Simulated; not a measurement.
# Ge3N4 (P6_3/m): the host for defect calculations

Aim: the runs on the perfect crystal Ge3N4 (P6_3/m) that a defect calculation needs first.

Calculated with an electronic-structure code; plane-wave PAW DFT, PBEsol; relaxation of the defect-free supercell from random displacements, a test of the host's stability; PAW set soft_1.

### Step 1. The starting structure

The cell holds 56 atoms: 24 Ge and 32 N. Its edges and angles: a = 8.057 Å, b = 8.057 Å, c = 12.339 Å, α = 90.0°, β = 90.0°, γ = 120.0°.

Coordinates:

```xyz
56
Lattice="8.0573 0.0000 0.0000 -4.0286 6.9778 0.0000 0.0000 0.0000 12.3386" Properties=species:S:1:pos:R:3 pbc="T T T"
Ge    5.7366    1.6549    2.3135
Ge    1.4352    5.7955    0.7712
Ge    0.2728    2.8372    0.7712
Ge    3.7558    4.1406    2.3135
Ge    2.5935    1.1823    2.3135
Ge   -1.7080    5.3229    0.7712
N     4.0286    2.3259    2.3135
N     0.0000    4.6519    0.7712
N     1.4706    6.7978    2.3135
N     2.9055    4.6725    0.7712
N     6.6223    2.1253    0.7712
N    -2.5937    4.8525    2.3135
N     2.5580    0.1800    0.7712
N     1.1231    2.3053    2.3135
Ge    5.7366    1.6549    5.3981
Ge    1.4352    5.7955    3.8558
Ge    0.2728    2.8372    3.8558
Ge    3.7558    4.1406    5.3981
Ge    2.5935    1.1823    5.3981
Ge   -1.7080    5.3229    3.8558
N     4.0286    2.3259    5.3981
N     0.0000    4.6519    3.8558
N     1.4706    6.7978    5.3981
N     2.9055    4.6725    3.8558
N     6.6223    2.1253    3.8558
N    -2.5937    4.8525    5.3981
N     2.5580    0.1800    3.8558
N     1.1231    2.3053    5.3981
Ge    5.7366    1.6549    8.4828
Ge    1.4352    5.7955    6.9405
Ge    0.2728    2.8372    6.9405
Ge    3.7558    4.1406    8.4828
Ge    2.5935    1.1823    8.4828
Ge   -1.7080    5.3229    6.9405
N     4.0286    2.3259    8.4828
N     0.0000    4.6519    6.9405
N     1.4706    6.7978    8.4828
N     2.9055    4.6725    6.9405
N     6.6223    2.1253    6.9405
N    -2.5937    4.8525    8.4828
N     2.5580    0.1800    6.9405
N     1.1231    2.3053    8.4828
Ge    5.7366    1.6549   11.5674
Ge    1.4352    5.7955   10.0251
Ge    0.2728    2.8372   10.0251
Ge    3.7558    4.1406   11.5674
Ge    2.5935    1.1823   11.5674
Ge   -1.7080    5.3229   10.0251
N     4.0286    2.3259   11.5674
N     0.0000    4.6519   10.0251
N     1.4706    6.7978   11.5674
N     2.9055    4.6725   10.0251
N     6.6223    2.1253   10.0251
N    -2.5937    4.8525   11.5674
N     2.5580    0.1800   10.0251
N     1.1231    2.3053   11.5674
```

### Step 2. Defect free supercell relaxed from displaced atoms

The input displaces the atoms at random before the relaxation, so that it can leave a symmetric saddle if there is one.

File pristine.rattled/input.yaml:

```yaml
crystal:
  lattice:
    - [8.0572511372, -2.89e-08, 0.0]
    - [-4.0286255436, 6.9777841839, 0.0]
    - [0.0, 0.0, 12.3386057084]
  atoms:
    - { symbol: Ge, position: [0.8305624561, 0.2371621574, 0.1875] }
    - { symbol: Ge, position: [0.5934002986, 0.8305624561, 0.0625] }
    - { symbol: Ge, position: [0.2371621574, 0.4065997014, 0.0625] }
    - { symbol: Ge, position: [0.7628378426, 0.5934002986, 0.1875] }
    - { symbol: Ge, position: [0.4065997014, 0.1694375439, 0.1875] }
    - { symbol: Ge, position: [0.1694375439, 0.7628378426, 0.0625] }
    - { symbol: "N", position: [0.6666666667, 0.3333333333, 0.1875] }
    - { symbol: "N", position: [0.3333333333, 0.6666666667, 0.0625] }
    - { symbol: "N", position: [0.6696193425, 0.9742019481, 0.1875] }
    - { symbol: "N", position: [0.6954173944, 0.6696193425, 0.0625] }
    - { symbol: "N", position: [0.9742019481, 0.3045826056, 0.0625] }
    - { symbol: "N", position: [0.0257980519, 0.6954173944, 0.1875] }
    - { symbol: "N", position: [0.3303806575, 0.0257980519, 0.0625] }
    - { symbol: "N", position: [0.3045826056, 0.3303806575, 0.1875] }
    - { symbol: Ge, position: [0.8305624561, 0.2371621574, 0.4375] }
    - { symbol: Ge, position: [0.5934002986, 0.8305624561, 0.3125] }
    - { symbol: Ge, position: [0.2371621574, 0.4065997014, 0.3125] }
    - { symbol: Ge, position: [0.7628378426, 0.5934002986, 0.4375] }
    - { symbol: Ge, position: [0.4065997014, 0.1694375439, 0.4375] }
    - { symbol: Ge, position: [0.1694375439, 0.7628378426, 0.3125] }
    - { symbol: "N", position: [0.6666666667, 0.3333333333, 0.4375] }
    - { symbol: "N", position: [0.3333333333, 0.6666666667, 0.3125] }
    - { symbol: "N", position: [0.6696193425, 0.9742019481, 0.4375] }
    - { symbol: "N", position: [0.6954173944, 0.6696193425, 0.3125] }
    - { symbol: "N", position: [0.9742019481, 0.3045826056, 0.3125] }
    - { symbol: "N", position: [0.0257980519, 0.6954173944, 0.4375] }
    - { symbol: "N", position: [0.3303806575, 0.0257980519, 0.3125] }
    - { symbol: "N", position: [0.3045826056, 0.3303806575, 0.4375] }
    - { symbol: Ge, position: [0.8305624561, 0.2371621574, 0.6875] }
    - { symbol: Ge, position: [0.5934002986, 0.8305624561, 0.5625] }
    - { symbol: Ge, position: [0.2371621574, 0.4065997014, 0.5625] }
    - { symbol: Ge, position: [0.7628378426, 0.5934002986, 0.6875] }
    - { symbol: Ge, position: [0.4065997014, 0.1694375439, 0.6875] }
    - { symbol: Ge, position: [0.1694375439, 0.7628378426, 0.5625] }
    - { symbol: "N", position: [0.6666666667, 0.3333333333, 0.6875] }
    - { symbol: "N", position: [0.3333333333, 0.6666666667, 0.5625] }
    - { symbol: "N", position: [0.6696193425, 0.9742019481, 0.6875] }
    - { symbol: "N", position: [0.6954173944, 0.6696193425, 0.5625] }
    - { symbol: "N", position: [0.9742019481, 0.3045826056, 0.5625] }
    - { symbol: "N", position: [0.0257980519, 0.6954173944, 0.6875] }
    - { symbol: "N", position: [0.3303806575, 0.0257980519, 0.5625] }
    - { symbol: "N", position: [0.3045826056, 0.3303806575, 0.6875] }
    - { symbol: Ge, position: [0.8305624561, 0.2371621574, 0.9375] }
    - { symbol: Ge, position: [0.5934002986, 0.8305624561, 0.8125] }
    - { symbol: Ge, position: [0.2371621574, 0.4065997014, 0.8125] }
    - { symbol: Ge, position: [0.7628378426, 0.5934002986, 0.9375] }
    - { symbol: Ge, position: [0.4065997014, 0.1694375439, 0.9375] }
    - { symbol: Ge, position: [0.1694375439, 0.7628378426, 0.8125] }
    - { symbol: "N", position: [0.6666666667, 0.3333333333, 0.9375] }
    - { symbol: "N", position: [0.3333333333, 0.6666666667, 0.8125] }
    - { symbol: "N", position: [0.6696193425, 0.9742019481, 0.9375] }
    - { symbol: "N", position: [0.6954173944, 0.6696193425, 0.8125] }
    - { symbol: "N", position: [0.9742019481, 0.3045826056, 0.8125] }
    - { symbol: "N", position: [0.0257980519, 0.6954173944, 0.9375] }
    - { symbol: "N", position: [0.3303806575, 0.0257980519, 0.8125] }
    - { symbol: "N", position: [0.3045826056, 0.3303806575, 0.9375] }
basis:
  ecutwfc: 420
  xc_grid: 2
hamiltonian:
  xc: pbesol
  pseudopotentials: { kind: paw, paw: { folder: soft_1 }, xc_functional: pbe }
kpoints:
  mp_grid: { grid: [1, 1, 1], shift: [0.25, 0.25, 0.25] }
scf:
  occupations: { method: fermi_dirac, width: 0.01 }
  max_iter: 80
output:
  forces: true
relax:
  f_tol: 0.01
  max_steps: 120
  random_displacement: { amplitude: 0.08, seed: 7858 }
checkpoint:
  write: "../pristine.rattled.run"
  compress: false
  write_wavefunctions: false
  write_every: 100000
```

On the command line:

```sh
$ dft run input.yaml --threads 4 --pin off --max-ram 7536MiB --backend cpu --events-out ev --progress --plain --runs-dir out
```

Numbers of over 12 decimals in the logs are rounded to 6 here.

The log of the run:

```text
[... repeated set-up lines and file paths are left out, and long positions are rounded to six places ...]
Engine: dft, aarch64-unknown-linux-gnu
Pseudopotentials: kind: paw
Pseudopotential: Ge, paw, valence charge 14, recommended cutoff 420 eV (normal), soft_1/Ge.paw
Pseudopotential: N, paw, valence charge 5, recommended cutoff 420 eV (normal), soft_1/N.paw
Functional definition: PBEsol
  exchange = pbesol_x
  correlation = pbesol_c
Crystal: 56 atoms, lattice volume = 693.698 Å³
Basis set: ecut = 420 eV, 13655 PW (Γ), exchange–correlation on 108×108×180 points (8 copies of the dense FFT grid, shifted against one another)
Bands: 304, of which v1, the nominal top of the filled ones, is band 248 counted from 1 (247 counted from 0)
Symmetry: 1 space group operations
k-points: 1
Non-local potential: Ge, projectors of the file, l = 0: 2, l = 1: 2, l = 2: 3, l = 3: 1
Non-local potential: N, projectors of the file, l = 0: 2, l = 1: 2, l = 2: 1
PAW form: soft (Blöchl's): semilocal exchange-correlation on the pseudo side does not see the compensation charge
PAW frozen core: Ge, regenerated for the run's functional, and the local potential with it (the file was generated under x = pbe(κ = 0.804, μ = 0.219515), c = pbe(β = 0.066725))
PAW frozen core: N, regenerated for the run's functional, and the local potential with it (the file was generated under x = pbe(κ = 0.804, μ = 0.219515), c = pbe(β = 0.066725))
PAW one-centre angular grid: Ge, 590 points (default); XC on 64 Gauss nodes
PAW one-centre angular grid: N, 110 points (default); XC on 64 Gauss nodes
Initial density: superposition of atomic densities (chi_scale 0.1, normalization cell, long waves kept (reshape's long-wave potential 0.05 eV rms))
Initial wavefunctions: pseudopotential atomic-orbital guess
Functional: x = pbesol(κ = 0.804, μ = 0.123457), c = pbesol(β = 0.046)
SCF iter   1: F=—  HF=-114225.216156 eV  |F-HF|=—  |Δ(HF+E_count)|=         —  Δρ=1.17e-1  dr2=8.96e1  ethr=3.10e-3  ⟨swp⟩=6.0  Hψ=1181  notcnv=0
preconditioner: auto → Resta (q_TF=auto, 2.580 Å⁻¹)  ε∞=3.1  [insulator: Δε(μ)=4.066 eV  Ē_g=21.528 eV  σ=0.010 eV  W_gap=1.00  n_scr=196 (ndim 8)  ℏωp=31.4 eV  f_vac=0.051  D(μ)=0.00/eV (n_scr^D=0)  ε∞_Penn≈3.1]
SCF iter   2: F=—  HF=-114200.873010 eV  |F-HF|=—  |Δ(HF+E_count)|=    2.43e1  Δρ=4.30e-2  dr2=6.27e0  ethr=3.10e-3  ⟨swp⟩=3.0  Hψ=486  notcnv=0  defer=52
SCF iter   3: F=—  HF=-114199.894176 eV  |F-HF|=—  |Δ(HF+E_count)|=   9.79e-1  Δρ=1.95e-2  dr2=1.58e0  ethr=1.26e-3  ⟨swp⟩=2.0  Hψ=354  notcnv=0  defer=52
SCF iter   4: F=—  HF=-114199.693474 eV  |F-HF|=—  |Δ(HF+E_count)|=   2.01e-1  Δρ=3.34e-3  dr2=9.02e-2  ethr=3.19e-4  ⟨swp⟩=3.0  Hψ=504  notcnv=0  defer=52
SCF iter   5: F=—  HF=-114199.653339 eV  |F-HF|=—  |Δ(HF+E_count)|=   4.01e-2  Δρ=1.54e-3  dr2=1.55e-2  ethr=1.82e-5  ⟨swp⟩=3.0  Hψ=508  notcnv=0  defer=52
SCF iter   6: F=—  HF=-114199.669005 eV  |F-HF|=—  |Δ(HF+E_count)|=   1.57e-2  Δρ=9.85e-4  dr2=7.68e-3  ethr=3.12e-6  ⟨swp⟩=3.0  Hψ=386  notcnv=0  defer=52
SCF iter   7: F=—  HF=-114199.668656 eV  |F-HF|=—  |Δ(HF+E_count)|=   3.49e-4  Δρ=1.79e-4  dr2=3.68e-4  ethr=1.55e-6  ⟨swp⟩=2.0  Hψ=451  notcnv=0  defer=52
SCF iter   8: F=—  HF=-114199.669827 eV  |F-HF|=—  |Δ(HF+E_count)|=   1.17e-3  Δρ=8.82e-5  dr2=8.16e-5  ethr=7.42e-8  ⟨swp⟩=3.0  Hψ=381  notcnv=0  defer=52
SCF iter   9: F=—  HF=-114199.669966 eV  |F-HF|=—  |Δ(HF+E_count)|=   1.40e-4  Δρ=7.54e-5  dr2=4.58e-5  ethr=1.64e-8  ⟨swp⟩=3.0  Hψ=382  notcnv=0  defer=52
SCF iter  10: F=-114199.669973 eV  HF=-114199.669971 eV  |F-HF|=1.88e-6  |Δ(HF+E_count)|=   4.64e-6  Δρ=1.49e-5  dr2=1.71e-6  ethr=5.04e-10  ⟨swp⟩=3.0  Hψ=1061  notcnv=0
SCF 1 converged in 10 iterations: F = -114199.669973 eV  dr2 = 1.71e-6
  greatest PAW one-centre occupation: 0.999 electrons in one spin orbital (limit 2), on the Ge atom at site 19 (counted from 0), in its partial waves of l = 2
relax step   1: F+E_penalty+E_count = -114199.66997259 eV  Δ(F+E_penalty+E_count) = +0.000e0 eV  max|allowed force component| = 4.025e0 eV/Å  Δτ_max = 0.0000 Å  (10 SCF iters, dr2 threshold 2.50e-6 eV, accepted)
[...]
relax step   2: F+E_penalty+E_count = -114203.10246353 eV  Δ(F+E_penalty+E_count) = -3.432e0 eV  max|allowed force component| = 2.276e0 eV/Å  Δτ_max = 0.0771 Å  (6 SCF iters, dr2 threshold 1.00e-4 eV, accepted)
relax step   3: F+E_penalty+E_count = -114204.36071844 eV  Δ(F+E_penalty+E_count) = -1.258e0 eV  max|allowed force component| = 1.321e-1 eV/Å  Δτ_max = 0.0752 Å  (6 SCF iters, dr2 threshold 1.00e-4 eV, accepted)
relax step   4: F+E_penalty+E_count = -114204.32269362 eV  Δ(F+E_penalty+E_count) = +3.802e-2 eV  max|allowed force component| = 3.440e-1 eV/Å  Δτ_max = 0.0382 Å  (7 SCF iters, dr2 threshold 1.09e-6 eV, rejected (line search))
relax step   5: F+E_penalty+E_count = -114204.36610804 eV  Δ(F+E_penalty+E_count) = -5.390e-3 eV  max|allowed force component| = 2.574e-2 eV/Å  Δτ_max = 0.0162 Å  (8 SCF iters, accepted)
relax step   6: F+E_penalty+E_count = -114204.36656884 eV  Δ(F+E_penalty+E_count) = -4.608e-4 eV  max|allowed force component| = 1.030e-2 eV/Å  Δτ_max = 0.0064 Å  (6 SCF iters, accepted)
[...]
E sigma→0 (E₀):  -114204.366657 eV
Fermi energy:    10.345147 eV
--- Per-component energies (eV) ---
  E_band       = -3305.871973
  E_kinetic    = 6365.052689
  E_local      = -61429.883071  (includes V_loc(G=0)·N_el)
  E_nonlocal   = 6536.156038
  E_hartree    = 28538.347445
  E_xc         = -3560.998012
  E_vxc        = -3930.705005  (∫ρ·V_xc dr)
  E_paw        = -51444.639905  (= ΣΔE_a)
  E_vpaw       = -7923.215156  (= ΣTr[D̂ρ^β])
  E_aug_tail   = 0.028895  (compensation charges beyond the density's cutoff)
  E_ewald      = -39231.360404
  E_core_change = 22.929669  (= ΣΔE_core)
  E_smearing   = -0.000000  (= −TS)
  E_closure    = -0.000000  (closes the sum)
  Σ components = -114204.366657   (vs F -114204.366657, Δ=0.00e0)
--- Forces (eV/Å), atoms counted from 1 ---
  atom   1  Ge     0.00181200     0.00136404     0.00015065
  atom   2  Ge    -0.00017038     0.00068131    -0.00054245
  atom   3  Ge    -0.00257527    -0.00047846    -0.00057735
  atom   4  Ge     0.00145238    -0.00134724     0.00196288
  atom   5  Ge    -0.00045556    -0.00125625     0.00004505
  atom   6  Ge    -0.00083522    -0.00068269     0.00035250
  atom   7  N     -0.00001182     0.00109612    -0.00095029
  atom   8  N     -0.00005198     0.00030279    -0.00025909
  atom   9  N     -0.00017446    -0.00080348     0.00145890
  atom  10  N     -0.00000381     0.00071814    -0.00044408
  atom  11  N      0.00070607     0.00029658    -0.00025969
  atom  12  N      0.00087819     0.00035190    -0.00084708
  atom  13  N      0.00042021     0.00116498     0.00083847
  atom  14  N      0.00005472    -0.00101230     0.00014825
  atom  15  Ge     0.00017713    -0.00074649     0.00094602
  atom  16  Ge     0.00090227     0.00110221    -0.00141469
  atom  17  Ge    -0.00229377     0.00216284    -0.00110472
  atom  18  Ge     0.00132381    -0.00049097     0.00172113
  atom  19  Ge    -0.00085402     0.00036801     0.00199655
  atom  20  Ge    -0.00127760     0.00027430    -0.00041416
  atom  21  N     -0.00016625     0.00024882    -0.00238266
  atom  22  N      0.00059871    -0.00206352     0.00110737
  atom  23  N      0.00006628     0.00101366     0.00050607
  atom  24  N     -0.00072566     0.00049706    -0.00166221
[...]
atom  49  N      0.00106178    -0.00018618    -0.00165190
  atom  50  N     -0.00055325    -0.00011345     0.00022073
  atom  51  N     -0.00080539    -0.00058370    -0.00003043
  atom  52  N      0.00002739    -0.00010345     0.00080917
  atom  53  N      0.00051070     0.00033016    -0.00096239
  atom  54  N     -0.00083522    -0.00028613    -0.00036625
  atom  55  N      0.00084498     0.00078379    -0.00048891
  atom  56  N     -0.00016550    -0.00039431    -0.00003423
  max |Σ_I F_I| component: 1.52e-6 eV/Å
--- Relaxed structure (8 steps of the walk, 6 accepted, 0 SCFs on fresh bases) ---
  F+E_penalty+E_count = -114204.36665723 eV   max|allowed force component| = 2.575e-3 eV/Å
  atoms:
    - { symbol: Ge, position: [0.831588, 0.239290, 0.187356] }
    - { symbol: Ge, position: [0.592096, 0.831585, 0.062357] }
    - { symbol: Ge, position: [0.237630, 0.406398, 0.062384] }
    - { symbol: Ge, position: [0.761405, 0.594044, 0.187354] }
    - { symbol: Ge, position: [0.406930, 0.168841, 0.187380] }
    - { symbol: Ge, position: [0.167423, 0.761123, 0.062383] }
    - { symbol: N, position: [0.666859, 0.334498, 0.187427] }
    - { symbol: N, position: [0.332164, 0.665929, 0.062365] }
    - { symbol: N, position: [0.667606, 0.975177, 0.187353] }
    - { symbol: N, position: [0.694591, 0.670918, 0.062364] }
    - { symbol: N, position: [0.975092, 0.305782, 0.062382] }
    - { symbol: N, position: [0.023926, 0.694642, 0.187363] }
    - { symbol: N, position: [0.331393, 0.025243, 0.062377] }
    - { symbol: N, position: [0.304452, 0.329523, 0.187373] }
    - { symbol: Ge, position: [0.831601, 0.239309, 0.437354] }
    - { symbol: Ge, position: [0.592084, 0.831583, 0.312359] }
    - { symbol: Ge, position: [0.237614, 0.406378, 0.312383] }
    - { symbol: Ge, position: [0.761420, 0.594053, 0.437355] }
    - { symbol: Ge, position: [0.406928, 0.168842, 0.437379] }
    - { symbol: Ge, position: [0.167427, 0.761124, 0.312379] }
    - { symbol: N, position: [0.666862, 0.334509, 0.437446] }
    - { symbol: N, position: [0.332159, 0.665928, 0.312338] }
    - { symbol: N, position: [0.667583, 0.975183, 0.437354] }
    - { symbol: N, position: [0.694621, 0.670949, 0.312370] }
    - { symbol: N, position: [0.975085, 0.305761, 0.312376] }
    - { symbol: N, position: [0.023940, 0.694608, 0.437355] }
    - { symbol: N, position: [0.331395, 0.025255, 0.312383] }
    - { symbol: N, position: [0.304434, 0.329519, 0.437374] }
    - { symbol: Ge, position: [0.831596, 0.239302, 0.687355] }
    - { symbol: Ge, position: [0.592105, 0.831596, 0.562356] }
    - { symbol: Ge, position: [0.237598, 0.406395, 0.562380] }
    - { symbol: Ge, position: [0.761419, 0.594043, 0.687354] }
    - { symbol: Ge, position: [0.406923, 0.168842, 0.687376] }
    - { symbol: Ge, position: [0.167425, 0.761124, 0.562380] }
    - { symbol: N, position: [0.666858, 0.334504, 0.687420] }
    - { symbol: N, position: [0.332167, 0.665927, 0.562357] }
    - { symbol: N, position: [0.667590, 0.975188, 0.687361] }
    - { symbol: N, position: [0.694681, 0.671011, 0.562366] }
    - { symbol: N, position: [0.975080, 0.305753, 0.562378] }
    - { symbol: N, position: [0.023939, 0.694578, 0.687359] }
    - { symbol: N, position: [0.331378, 0.025250, 0.562382] }
    - { symbol: N, position: [0.304446, 0.329526, 0.687369] }
    - { symbol: Ge, position: [0.831610, 0.239296, 0.937358] }
    - { symbol: Ge, position: [0.592104, 0.831587, 0.812358] }
    - { symbol: Ge, position: [0.237614, 0.406388, 0.812378] }
    - { symbol: Ge, position: [0.761412, 0.594036, 0.937355] }
    - { symbol: Ge, position: [0.406924, 0.168844, 0.937380] }
    - { symbol: Ge, position: [0.167428, 0.761128, 0.812383] }
    - { symbol: N, position: [0.666859, 0.334495, 0.937428] }
    - { symbol: N, position: [0.332172, 0.665930, 0.812364] }
    - { symbol: N, position: [0.667634, 0.975179, 0.937359] }
    - { symbol: N, position: [0.694642, 0.670960, 0.812361] }
    - { symbol: N, position: [0.975086, 0.305770, 0.812378] }
    - { symbol: N, position: [0.023939, 0.694626, 0.937363] }
    - { symbol: N, position: [0.331370, 0.025250, 0.812379] }
    - { symbol: N, position: [0.304438, 0.329516, 0.937372] }
[key lines of the parts left out:]
SCF converged after 5 iterations
Free energy (F): -114204.366657 eV
```

The job ended after 3.4 min (4 threads of Arm Neoverse N1, shared host; peak memory 1.4 GiB).

Step by step:

```csv
step,energy less that of the first step (eV),largest force component (eV/Å)
1,0.0000,4.0248
2,-3.4325,2.2763
3,-4.6907,0.1321
4,-4.6527,0.3440
5,-4.6961,0.0257
6,-4.6966,0.0103
7,-4.6961,0.0432
8,-4.6967,0.0026
```

Relaxation steps 4, 7 were tried and not accepted.

The atoms that moved most (Å, from the sites as typed, ahead of the random displacement, the mean shift of all atoms taken out):

```csv
atom,dx,dy,dz,length
N23,-0.016,0.005,0.000,0.016
N37,-0.016,0.005,0.000,0.016
N9,-0.015,0.005,0.000,0.016
N13,0.015,-0.005,0.000,0.016
N51,-0.015,0.005,0.000,0.016
N27,0.015,-0.005,0.000,0.016
N41,0.015,-0.005,0.000,0.016
N55,0.015,-0.005,0.000,0.016
```

The relaxation ends 84 meV an atom lower than the displaced start, with a largest force component of 0.0026 eV/Å.

### Step 3. Summary of results

```json
{
  "symmetric supercell less the displaced and relaxed one": "0.000 eV"
}
```

The energy fell by 4.697 eV from the randomly displaced start; against the sites as typed, N23 ends farthest off, by 0.02 Å, once the mean shift is taken out. The displaced cell ends within 0.01 eV of the symmetric one, so no lower structure shows in this supercell. All at zero temperature.

[Logs are printed without paths, hosts, clocks, repeated set-up lines and the standing remarks that a program may print on its own settings, such as how far it seeks lower states.]

[Hosts, paths, dates, database ids (printed as entryN), source tags and the programs' standing remarks are cut or masked in the printed files.]

[Runs of the host that timed out are not shown.]

[For some hosts the program warned that the k-mesh of the response run may be too coarse for force constants and the static dielectric constant; such warnings are not always shown.]
